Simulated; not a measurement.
# Charge state +1 of H_i (8-fold void) in SiO2 (P3_121)

How does the lattice of SiO2 (P3_121) respond to H_i (8-fold void) at charge +1, and which states lie at the filling edge? The model is a cell of 72 host atoms with 1 H put in.

Method: plane-wave PAW DFT, r2SCAN; relaxation and single points of a defect supercell at fixed charge in a uniform background.

**1. Set-up**

The cell holds 73 atoms: 24 Si, 48 O and 1 H. Its edges and angles: a = 9.842 Å, b = 9.842 Å, c = 10.833 Å, α = 90.0°, β = 90.0°, γ = 120.0°. It derives from SiO2 (space group P3_121). Nearest the centre at fractional (1.000, 0.173, 0.083): H73 at 0.00 Å, O54 at 2.26 Å, O6 at 2.26 Å, O59 at 2.27 Å, O7 at 2.27 Å, O13 at 2.39 Å, O44 at 2.39 Å, Si1 at 2.47 Å. The cell carries charge +1.

Known beforehand: the electronic dielectric constant, (2.49, 2.49, 2.52), and the static one, (4.64, 4.64, 4.86), computed on the host (DFPT, PBEsol, on the r2SCAN cell), and a cell off the functional's own equilibrium shifts the ionic part.

The cell's shortest repeat is 9.8 Å.

**2. Relaxation, r2SCAN**

Random displacements of about 0.05 Å break the site symmetry at the start, so that the relaxation can reach a distorted minimum if there is one. Forces are taken at one point at (¼, ¼, ¼). The cell holds 1 electron fewer than the neutral one, with a uniform background that keeps it neutral on the whole.

File qp1.relax/input.yaml:

```yaml
crystal:
  lattice:
    - [9.84220413, 0.0, 0.0]
    - [-4.92110207, 8.52359881, 0.0]
    - [0.0, 0.0, 10.83306953]
  atoms:
    - { symbol: Si, position: [0.26551436, 0.26551436, 0.0] }
    - { symbol: Si, position: [0.0, 0.23448564, 0.33333333] }
    - { symbol: Si, position: [0.23448564, 0.0, 0.16666667] }
    - { symbol: O, position: [0.13451903, 0.2066065, 0.39229212] }
    - { symbol: O, position: [0.2933935, 0.42791253, 0.05895878] }
    - { symbol: O, position: [0.07208747, 0.36548097, 0.22562545] }
    - { symbol: O, position: [0.2066065, 0.13451903, 0.10770788] }
    - { symbol: O, position: [0.36548097, 0.07208747, 0.27437455] }
    - { symbol: O, position: [0.42791253, 0.2933935, 0.44104122] }
    - { symbol: Si, position: [0.26551436, 0.26551436, 0.5] }
    - { symbol: Si, position: [0.0, 0.23448564, 0.83333333] }
    - { symbol: Si, position: [0.23448564, 0.0, 0.66666667] }
    - { symbol: O, position: [0.13451903, 0.2066065, 0.89229212] }
    - { symbol: O, position: [0.2933935, 0.42791253, 0.55895878] }
    - { symbol: O, position: [0.07208747, 0.36548097, 0.72562545] }
    - { symbol: O, position: [0.2066065, 0.13451903, 0.60770788] }
    - { symbol: O, position: [0.36548097, 0.07208747, 0.77437455] }
    - { symbol: O, position: [0.42791253, 0.2933935, 0.94104122] }
    - { symbol: Si, position: [0.26551436, 0.76551436, 0.0] }
    - { symbol: Si, position: [0.0, 0.73448564, 0.33333333] }
    - { symbol: Si, position: [0.23448564, 0.5, 0.16666667] }
    - { symbol: O, position: [0.13451903, 0.7066065, 0.39229212] }
    - { symbol: O, position: [0.2933935, 0.92791253, 0.05895878] }
    - { symbol: O, position: [0.07208747, 0.86548097, 0.22562545] }
    - { symbol: O, position: [0.2066065, 0.63451903, 0.10770788] }
    - { symbol: O, position: [0.36548097, 0.57208747, 0.27437455] }
    - { symbol: O, position: [0.42791253, 0.7933935, 0.44104122] }
    - { symbol: Si, position: [0.26551436, 0.76551436, 0.5] }
    - { symbol: Si, position: [0.0, 0.73448564, 0.83333333] }
    - { symbol: Si, position: [0.23448564, 0.5, 0.66666667] }
    - { symbol: O, position: [0.13451903, 0.7066065, 0.89229212] }
    - { symbol: O, position: [0.2933935, 0.92791253, 0.55895878] }
    - { symbol: O, position: [0.07208747, 0.86548097, 0.72562545] }
    - { symbol: O, position: [0.2066065, 0.63451903, 0.60770788] }
    - { symbol: O, position: [0.36548097, 0.57208747, 0.77437455] }
    - { symbol: O, position: [0.42791253, 0.7933935, 0.94104122] }
    - { symbol: Si, position: [0.76551436, 0.26551436, 0.0] }
    - { symbol: Si, position: [0.5, 0.23448564, 0.33333333] }
    - { symbol: Si, position: [0.73448564, 0.0, 0.16666667] }
    - { symbol: O, position: [0.63451903, 0.2066065, 0.39229212] }
    - { symbol: O, position: [0.7933935, 0.42791253, 0.05895878] }
    - { symbol: O, position: [0.57208747, 0.36548097, 0.22562545] }
    - { symbol: O, position: [0.7066065, 0.13451903, 0.10770788] }
    - { symbol: O, position: [0.86548097, 0.07208747, 0.27437455] }
    - { symbol: O, position: [0.92791253, 0.2933935, 0.44104122] }
    - { symbol: Si, position: [0.76551436, 0.26551436, 0.5] }
    - { symbol: Si, position: [0.5, 0.23448564, 0.83333333] }
    - { symbol: Si, position: [0.73448564, 0.0, 0.66666667] }
    - { symbol: O, position: [0.63451903, 0.2066065, 0.89229212] }
    - { symbol: O, position: [0.7933935, 0.42791253, 0.55895878] }
    - { symbol: O, position: [0.57208747, 0.36548097, 0.72562545] }
    - { symbol: O, position: [0.7066065, 0.13451903, 0.60770788] }
    - { symbol: O, position: [0.86548097, 0.07208747, 0.77437455] }
    - { symbol: O, position: [0.92791253, 0.2933935, 0.94104122] }
    - { symbol: Si, position: [0.76551436, 0.76551436, 0.0] }
    - { symbol: Si, position: [0.5, 0.73448564, 0.33333333] }
    - { symbol: Si, position: [0.73448564, 0.5, 0.16666667] }
    - { symbol: O, position: [0.63451903, 0.7066065, 0.39229212] }
    - { symbol: O, position: [0.7933935, 0.92791253, 0.05895878] }
    - { symbol: O, position: [0.57208747, 0.86548097, 0.22562545] }
    - { symbol: O, position: [0.7066065, 0.63451903, 0.10770788] }
    - { symbol: O, position: [0.86548097, 0.57208747, 0.27437455] }
    - { symbol: O, position: [0.92791253, 0.7933935, 0.44104122] }
    - { symbol: Si, position: [0.76551436, 0.76551436, 0.5] }
    - { symbol: Si, position: [0.5, 0.73448564, 0.83333333] }
    - { symbol: Si, position: [0.73448564, 0.5, 0.66666667] }
    - { symbol: O, position: [0.63451903, 0.7066065, 0.89229212] }
    - { symbol: O, position: [0.7933935, 0.92791253, 0.55895878] }
    - { symbol: O, position: [0.57208747, 0.86548097, 0.72562545] }
    - { symbol: O, position: [0.7066065, 0.63451903, 0.60770788] }
    - { symbol: O, position: [0.86548097, 0.57208747, 0.77437455] }
    - { symbol: O, position: [0.92791253, 0.7933935, 0.94104122] }
    - { symbol: H, position: [1.0, 0.173454, 0.083333] }
  host:
    repeats: [2, 2, 2]
    atoms:
      - { symbol: Si, position: [0.53102872, 0.53102872, 0.0] }
      - { symbol: Si, position: [0.0, 0.46897128, 0.66666667] }
      # ... 7 more atoms of the perfect host
total_charge: 1
basis:
  ecutwfc: 500
  xc_grid: 2
hamiltonian:
  xc: r2scan
  pseudopotentials: { kind: paw, paw: { folder: soft_1 } }
kpoints:
  mp_grid: { grid: [1, 1, 1], shift: [0.25, 0.25, 0.25] }
scf:
  occupations: { method: fixed }
  max_iter: 100
output:
  forces: true
  charged_corrections:
    epsilon: [2.49, 2.49, 2.52]
    static_epsilon: [4.64, 4.64, 4.86]
    defect_position: [1.0, 0.173454, 0.083333]
relax:
  f_tol: 0.02
  max_steps: 80
  random_displacement: { amplitude: 0.05, seed: 4833 }
checkpoint:
  write: "../qp1.relax.run"
  compress: false
  write_wavefunctions: true
  write_every: 100000
```

Started as:

```bash
dft run input.yaml --threads 4 --pin off --max-ram 15073MiB --backend cpu --events-out ev --progress --plain --runs-dir out
```

Numbers of over 12 decimals in the logs are rounded to 6 here.

The log of the run:

```text
[... repeated set-up lines and file paths are left out, and long positions are rounded to six places ...]
Engine: dft, aarch64-unknown-linux-gnu
Pseudopotentials: kind: paw
Pseudopotential: Si, paw, valence charge 4, recommended cutoff 500 eV (meta_gga), soft_1/Si.paw
Pseudopotential: O, paw, valence charge 6, recommended cutoff 500 eV (meta_gga), soft_1/O.paw
Pseudopotential: H, paw, valence charge 1, recommended cutoff 500 eV (meta_gga), soft_1/H.paw
Functional definition: r2SCAN
  parameter k0 = 0.174
  parameter k1 = 0.065
  parameter a1 = 4.9479
  exchange = r2scan_x(k0 = k0, k1 = k1, a1 = a1)
  correlation = r2scan_c
Crystal: 73 atoms, lattice volume = 908.797 Å³
Basis set: ecut = 500 eV, 23025 PW (Γ), exchange–correlation on 144×144×160 points (8 copies of the dense FFT grid, shifted against one another)
Bands: 265, of which v1, the nominal top of the filled ones, is band 192 counted from 1 (191 counted from 0)
Symmetry: 1 space group operations
k-points: 1
Non-local potential: Si, projectors of the file, l = 0: 2, l = 1: 2, l = 2: 1
Non-local potential: O, projectors of the file, l = 0: 2, l = 1: 2, l = 2: 1
Non-local potential: H, projectors of the file, l = 0: 2, l = 1: 1
PAW form: soft (Blöchl's): semilocal exchange-correlation on the pseudo side does not see the compensation charge
PAW frozen core: Si, regenerated for the run's functional (the file was generated under x = pbe(κ = 0.804, μ = 0.219515), c = pbe(β = 0.066725))
PAW frozen core: O, regenerated for the run's functional (the file was generated under x = pbe(κ = 0.804, μ = 0.219515), c = pbe(β = 0.066725))
PAW one-centre angular grid: Si, 302 points (default); XC on 160 Gauss nodes
PAW one-centre angular grid: O, 302 points (default); XC on 160 Gauss nodes
PAW one-centre angular grid: H, 302 points (default); XC on 160 Gauss nodes
Initial density: superposition of atomic densities (chi_scale 0.1, normalization cell), built separately for each of the 2 bonded fragments (scf.initial_density.interfragment_charge_transfer: auto; true builds it for the cell as a whole; [...]
Initial wavefunctions: pseudopotential atomic-orbital guess
Functional: x = r2scan, c = r2scan; τ floored in thin density (d = 2e-4 eV/Å³)
SCF iter   1: F=—  HF=-42770.769192 eV  |F-HF|=—  |Δ(HF+E_count)|=         —  Δρ=1.38e-1  dr2=1.60e2  dr2_τ=1.73e1  ethr=3.10e-3  ⟨swp⟩=5.0  Hψ=867  notcnv=0  defer=70
preconditioner: auto → Resta (q_TF=auto, 2.363 Å⁻¹)  ε∞=2.6  [insulator: Δε(μ)=4.807 eV  Ē_g=19.326 eV  n_scr=212 (ndim 8)  ℏωp=24.1 eV  f_vac=0.004  ε∞_Penn≈2.6]
SCF iter   2: F=—  HF=-42731.884003 eV  |F-HF|=—  |Δ(HF+E_count)|=    3.89e1  Δρ=4.53e-2  dr2=9.17e0  dr2_τ=3.26e0  ethr=3.10e-3  ⟨swp⟩=4.0  Hψ=620  notcnv=0  defer=69
SCF iter   3: F=—  HF=-42734.968099 eV  |F-HF|=—  |Δ(HF+E_count)|=    3.08e0  Δρ=2.25e-2  dr2=2.44e0  dr2_τ=1.82e-1  ethr=2.39e-3  ⟨swp⟩=2.0  Hψ=277  notcnv=0  defer=71
SCF iter   4: F=—  HF=-42735.442258 eV  |F-HF|=—  |Δ(HF+E_count)|=   4.74e-1  Δρ=2.76e-3  dr2=4.83e-2  dr2_τ=7.02e-3  ethr=6.36e-4  ⟨swp⟩=4.0  Hψ=393  notcnv=0  defer=71
SCF iter   5: F=—  HF=-42735.455115 eV  |F-HF|=—  |Δ(HF+E_count)|=   1.29e-2  Δρ=1.70e-3  dr2=2.30e-2  dr2_τ=2.25e-3  ethr=1.26e-5  ⟨swp⟩=3.0  Hψ=393  notcnv=0  defer=71
SCF iter   6: F=—  HF=-42735.452371 eV  |F-HF|=—  |Δ(HF+E_count)|=   2.74e-3  Δρ=4.72e-4  dr2=1.70e-3  dr2_τ=1.60e-4  ethr=5.98e-6  ⟨swp⟩=3.0  Hψ=393  notcnv=0  defer=71
SCF iter   7: F=—  HF=-42735.454316 eV  |F-HF|=—  |Δ(HF+E_count)|=   1.94e-3  Δρ=2.34e-4  dr2=4.58e-4  dr2_τ=4.09e-5  ethr=4.44e-7  ⟨swp⟩=2.0  Hψ=467  notcnv=0  defer=71
SCF iter   8: F=—  HF=-42735.454318 eV  |F-HF|=—  |Δ(HF+E_count)|=   1.79e-6  Δρ=5.01e-5  dr2=1.76e-5  dr2_τ=2.53e-6  ethr=1.19e-7  ⟨swp⟩=2.0  Hψ=389  notcnv=0  defer=71
SCF iter   9: F=-42735.454329 eV  HF=-42735.454330 eV  |F-HF|=1.30e-6  |Δ(HF+E_count)|=   1.23e-5  Δρ=2.45e-5  dr2=4.43e-6  dr2_τ=5.44e-7  ethr=2.60e-9  ⟨swp⟩=4.0  Hψ=844  notcnv=0
SCF 1 converged in 9 iterations: F = -42735.454329 eV  dr2 = 4.43e-6
  greatest PAW one-centre occupation: 0.874 electrons in one spin orbital (limit 2), on the O atom at site 6 (counted from 0), in its partial waves of l = 0
relax step   1: F+E_penalty+E_count = -42735.45432918 eV  Δ(F+E_penalty+E_count) = +0.000e0 eV  max|allowed force component| = 3.983e0 eV/Å  Δτ_max = 0.0000 Å  (9 SCF iters, dr2 threshold 1.00e-5 eV, accepted)
[... the SCF cycles and remarks between the steps are left out from here to the last step ...]
relax step   2: F+E_penalty+E_count = -42737.49830317 eV  Δ(F+E_penalty+E_count) = -2.044e0 eV  max|allowed force component| = 2.900e0 eV/Å  Δτ_max = 0.1139 Å  (6 SCF iters, dr2 threshold 1.00e-4 eV, accepted)
relax step   3: F+E_penalty+E_count = -42739.15522850 eV  Δ(F+E_penalty+E_count) = -1.657e0 eV  max|allowed force component| = 1.533e0 eV/Å  Δτ_max = 0.1955 Å  (6 SCF iters, dr2 threshold 1.00e-4 eV, accepted)
relax step   4: F+E_penalty+E_count = -42739.84224078 eV  Δ(F+E_penalty+E_count) = -6.870e-1 eV  max|allowed force component| = 2.104e0 eV/Å  Δτ_max = 0.1952 Å  (6 SCF iters, dr2 threshold 1.00e-4 eV, accepted)
relax step   5: F+E_penalty+E_count = -42740.94411035 eV  Δ(F+E_penalty+E_count) = -1.102e0 eV  max|allowed force component| = 2.759e0 eV/Å  Δτ_max = 0.1950 Å  (6 SCF iters, dr2 threshold 1.00e-4 eV, accepted)
relax step   6: F+E_penalty+E_count = -42742.13257997 eV  Δ(F+E_penalty+E_count) = -1.188e0 eV  max|allowed force component| = 7.120e-1 eV/Å  Δτ_max = 0.1995 Å  (6 SCF iters, dr2 threshold 1.00e-4 eV, accepted)
relax step   7: F+E_penalty+E_count = -42742.37723485 eV  Δ(F+E_penalty+E_count) = -2.447e-1 eV  max|allowed force component| = 6.960e-1 eV/Å  Δτ_max = 0.1946 Å  (6 SCF iters, dr2 threshold 3.38e-5 eV, accepted)
relax step   8: F+E_penalty+E_count = -42742.50711406 eV  Δ(F+E_penalty+E_count) = -1.299e-1 eV  max|allowed force component| = 4.205e-1 eV/Å  Δτ_max = 0.2000 Å  (6 SCF iters, dr2 threshold 3.23e-5 eV, accepted)
relax step   9: F+E_penalty+E_count = -42742.54009473 eV  Δ(F+E_penalty+E_count) = -3.298e-2 eV  max|allowed force component| = 2.596e-1 eV/Å  Δτ_max = 0.1248 Å  (4 SCF iters, dr2 threshold 6.46e-5 eV, accepted)
relax step  10: F+E_penalty+E_count = -42742.55565180 eV  Δ(F+E_penalty+E_count) = -1.556e-2 eV  max|allowed force component| = 2.764e-1 eV/Å  Δτ_max = 0.1254 Å  (5 SCF iters, dr2 threshold 2.46e-5 eV, accepted)
relax step  11: F+E_penalty+E_count = -42742.56027696 eV  Δ(F+E_penalty+E_count) = -4.625e-3 eV  max|allowed force component| = 1.108e-1 eV/Å  Δτ_max = 0.1151 Å  (6 SCF iters, dr2 threshold 2.91e-5 eV, accepted)
relax step  12: F+E_penalty+E_count = -42742.56103300 eV  Δ(F+E_penalty+E_count) = -7.560e-4 eV  max|allowed force component| = 8.510e-2 eV/Å  Δτ_max = 0.0461 Å  (7 SCF iters, dr2 threshold 1.97e-6 eV, accepted)
relax step  13: F+E_penalty+E_count = -42742.56177241 eV  Δ(F+E_penalty+E_count) = -7.394e-4 eV  max|allowed force component| = 6.420e-2 eV/Å  Δτ_max = 0.0130 Å  (6 SCF iters, dr2 threshold 1.16e-6 eV, accepted)
relax step  14: F+E_penalty+E_count = -42742.56207487 eV  Δ(F+E_penalty+E_count) = -3.025e-4 eV  max|allowed force component| = 2.271e-2 eV/Å  Δτ_max = 0.0107 Å  (5 SCF iters, dr2 threshold 2.35e-6 eV, accepted)
SCF iter   1: F=—  HF=-42742.561305 eV  |F-HF|=—  |Δ(HF+E_count)|=         —  Δρ=1.98e-4  dr2=2.30e-4  dr2_τ=2.49e-3  ethr=7.19e-7  ⟨swp⟩=5.0  Hψ=525  notcnv=0  defer=71
SCF iter   2: F=—  HF=-42742.561424 eV  |F-HF|=—  |Δ(HF+E_count)|=   1.19e-4  Δρ=1.17e-4  dr2=8.45e-5  dr2_τ=4.21e-6  ethr=6.00e-8  ⟨swp⟩=2.0  Hψ=467  notcnv=0  defer=71
SCF iter   3: F=—  HF=-42742.562156 eV  |F-HF|=—  |Δ(HF+E_count)|=   7.32e-4  Δρ=3.88e-5  dr2=8.46e-6  dr2_τ=1.64e-6  ethr=2.20e-8  ⟨swp⟩=2.0  Hψ=388  notcnv=0  defer=69
SCF iter   4: F=—  HF=-42742.562155 eV  |F-HF|=—  |Δ(HF+E_count)|=   7.77e-7  Δρ=1.51e-5  dr2=1.06e-6  dr2_τ=1.16e-7  ethr=2.20e-9  ⟨swp⟩=2.0  Hψ=363  notcnv=0  defer=69
SCF iter   5: F=—  HF=-42742.562156 eV  |F-HF|=—  |Δ(HF+E_count)|=   3.29e-7  Δρ=5.18e-6  dr2=2.03e-7  dr2_τ=3.25e-8  ethr=2.75e-10  ⟨swp⟩=2.0  Hψ=388  notcnv=0  defer=69
SCF iter   6: F=-42742.562156 eV  HF=-42742.562156 eV  |F-HF|=4.37e-9  |Δ(HF+E_count)|=   3.19e-8  Δρ=1.48e-6  dr2=1.44e-8  dr2_τ=1.22e-9  ethr=2.60e-11  ⟨swp⟩=4.0  Hψ=820  notcnv=0
SCF 15 converged in 6 iterations: F = -42742.562156 eV  dr2 = 1.44e-8
relax step  15: F+E_penalty+E_count = -42742.56215551 eV  Δ(F+E_penalty+E_count) = -8.063e-5 eV  max|allowed force component| = 3.443e-3 eV/Å  Δτ_max = 0.0049 Å  (6 SCF iters, accepted)
NSCF: frozen V_eff on 1 k-points
the band table was solved once a step of the walk had ended and its energy, with any forces and stress, was formed, with the checks that follow a solve (1449 applications of the Hamiltonian). They found nothing against the state; [...]
iter 1 solved again at ethr=3.76e-12 eV; its pass at ethr=3.10e-3 eV (dr2=1.44e-8 eV) is discarded
SCF iter   1: F=—  HF=-42742.562156 eV  |F-HF|=—  |Δ(HF+E_count)|=         —  Δρ=1.48e-6  dr2=1.44e-8  dr2_τ=1.23e-9  ethr=3.76e-12  ⟨swp⟩=2.0  Hψ=925  notcnv=0
SCF iter   2: F=-42742.562156 eV  HF=-42742.562156 eV  |F-HF|=8.29e-10  |Δ(HF+E_count)|=  7.57e-10  Δρ=6.83e-7  dr2=3.36e-9  dr2_τ=1.12e-10  ethr=3.76e-12  ⟨swp⟩=3.0  Hψ=603  notcnv=0
SCF 16 converged in 2 iterations: F = -42742.562156 eV  dr2 = 3.36e-9
NSCF: frozen V_eff on 1 k-points
the band table was solved once a step of the walk had ended and its energy, with any forces and stress, was formed, with the checks that follow a solve (932 applications of the Hamiltonian). They found nothing against the state; [...]
SCF converged after 2 iterations
Free energy (F): -42742.562156 eV
Harris-Foulkes:  -42742.562156 eV  (|F-HF|=8.29e-10)
Internal energy: -42742.562156 eV  (E = F + TS)
E sigma→0 (E₀):  -42742.562156 eV
Fermi energy:    2.092511 eV
--- Per-component energies (eV) ---
  E_band       = -1951.025335
  E_kinetic    = 9399.257422
  E_local      = -23427.837397  (includes V_loc(G=0)·N_el)
  E_nonlocal   = 2988.559129
  E_hartree    = 8595.931177
  E_xc         = -4720.816565
  E_vxc        = -6222.254884  (∫ρ·V_xc dr)
  E_paw        = -20403.927247  (= ΣΔE_a)
  E_vpaw       = -2269.935996  (= ΣTr[D̂ρ^β])
  E_aug_tail   = 0.013517  (compensation charges beyond the density's cutoff)
  E_vtau       = 389.310679  (kinetic-family band-sum trace: ∫τ·v_τ [+ j·A + Jᵃ·Aᵃ] dr)
  E_ewald      = -15170.374623
  E_core_change = -3.367568  (= ΣΔE_core)
  E_smearing   = -0.000000  (= −TS)
  E_closure    = -0.000000  (closes the sum)
  E_deformation_potential = 11.884444  (in the stress; not in F)
  Σ components = -42742.562156   (vs F -42742.562156, Δ=0.00e0)
--- Forces (eV/Å), atoms counted from 1 ---
  atom   1  Si     0.00075416     0.00115595     0.00230532
  atom   2  Si    -0.00028407     0.00037973    -0.00344649
  [... 2 atoms left out ...]
  atom   5  O      0.00063414    -0.00170308    -0.00097162
  atom   6  O     -0.00060911     0.00086682     0.00173059
  atom   7  O     -0.00048106    -0.00027041    -0.00008979
  [... 5 atoms left out ...]
  atom  13  O     -0.00091588    -0.00021020    -0.00045856
  [... 25 atoms left out ...]
  atom  39  Si    -0.00052948     0.00287955    -0.00312139
  [... 4 atoms left out ...]
  atom  44  O      0.00139438     0.00039936     0.00136601
  [... 9 atoms left out ...]
  atom  54  O      0.00131733     0.00062055     0.00325075
  [... 4 atoms left out ...]
  atom  59  O      0.00131409    -0.00159194    -0.00120678
  [... 13 atoms left out ...]
  atom  73  H      0.00067692    -0.00036844    -0.00183483
  max |Σ_I F_I| component: 2.12e-3 eV/Å
--- Charged-cell corrections in eV (Makov–Payne, q = +1.000 e, ε = [4.640, 4.640, 4.860]) ---
  F (periodic)     = -42742.562156  (uncorrected; the corrections below are reported, never added to it)
  E_corr1          = +0.447975  (monopole, q²α_M/2ε̄L, of the cell on which ε is isotropic)
  F Makov-Payne    = -42742.114181  (F + E_corr1; no measured alignment; for a localised charge, not one spread in a band: unchecked)
  no potential alignment in this run, which stands beside a crystal: run the host's input off dft write-host-input, and read the two finished runs by dft place-levels (neither reads a slab, a wire or a sheet, whose cell leaves a vacuum)
--- Band table (eV) ---
  k-point 0: bands = ["-19.9129", "-18.1505", "-18.0492", "-17.9535", [... 257 left out ...] "14.9380", "14.9764", "15.0374", "15.0873"]
--- Relaxed structure (15 steps of the walk, 15 accepted, 0 SCFs on fresh bases) ---
  F+E_penalty+E_count = -42742.56215551 eV   max|allowed force component| = 3.443e-3 eV/Å
  atoms:
    - { symbol: Si, position: [0.275759, 0.264150, 0.002335] }
    - { symbol: Si, position: [-0.002562, 0.231361, 0.327677] }
    [... 2 atoms left out ...]
    - { symbol: O, position: [0.305537, 0.428186, 0.059737] }
    - { symbol: O, position: [0.070698, 0.352186, 0.209512] }
    - { symbol: O, position: [0.211816, 0.132301, 0.108266] }
    [... 5 atoms left out ...]
    - { symbol: O, position: [0.138174, 0.208298, 0.897964] }
    [... 25 atoms left out ...]
    - { symbol: Si, position: [0.725500, -0.012420, 0.168481] }
    [... 4 atoms left out ...]
    - { symbol: O, position: [0.858244, 0.068113, 0.273789] }
    [... 9 atoms left out ...]
    - { symbol: O, position: [0.928548, 0.284293, 0.958264] }
    [... 4 atoms left out ...]
    - { symbol: O, position: [0.790144, 0.923203, 0.059563] }
    [... 13 atoms left out ...]
    - { symbol: H, position: [0.995379, 0.314752, 0.032492] }
```

It took 4.6 min on 4 threads of Arm Neoverse V1, shared host; peak memory 2.1 GiB; 18 min of CPU time.

[end of part 1 of 2]

[Logs are printed without paths, hosts, clocks, repeated set-up lines and the standing remarks that a program may print on its own settings, such as how far it seeks lower states.]

[Hosts, paths, dates, database ids (printed as entryN), source tags and the programs' standing remarks are cut or masked in the printed files.]

[A defect's name tells the site on which it was built; relaxed atoms can leave that site.]

[For some hosts the program warned that the k-mesh of the response run may be too coarse for force constants and the static dielectric constant; such warnings are not shown here.]
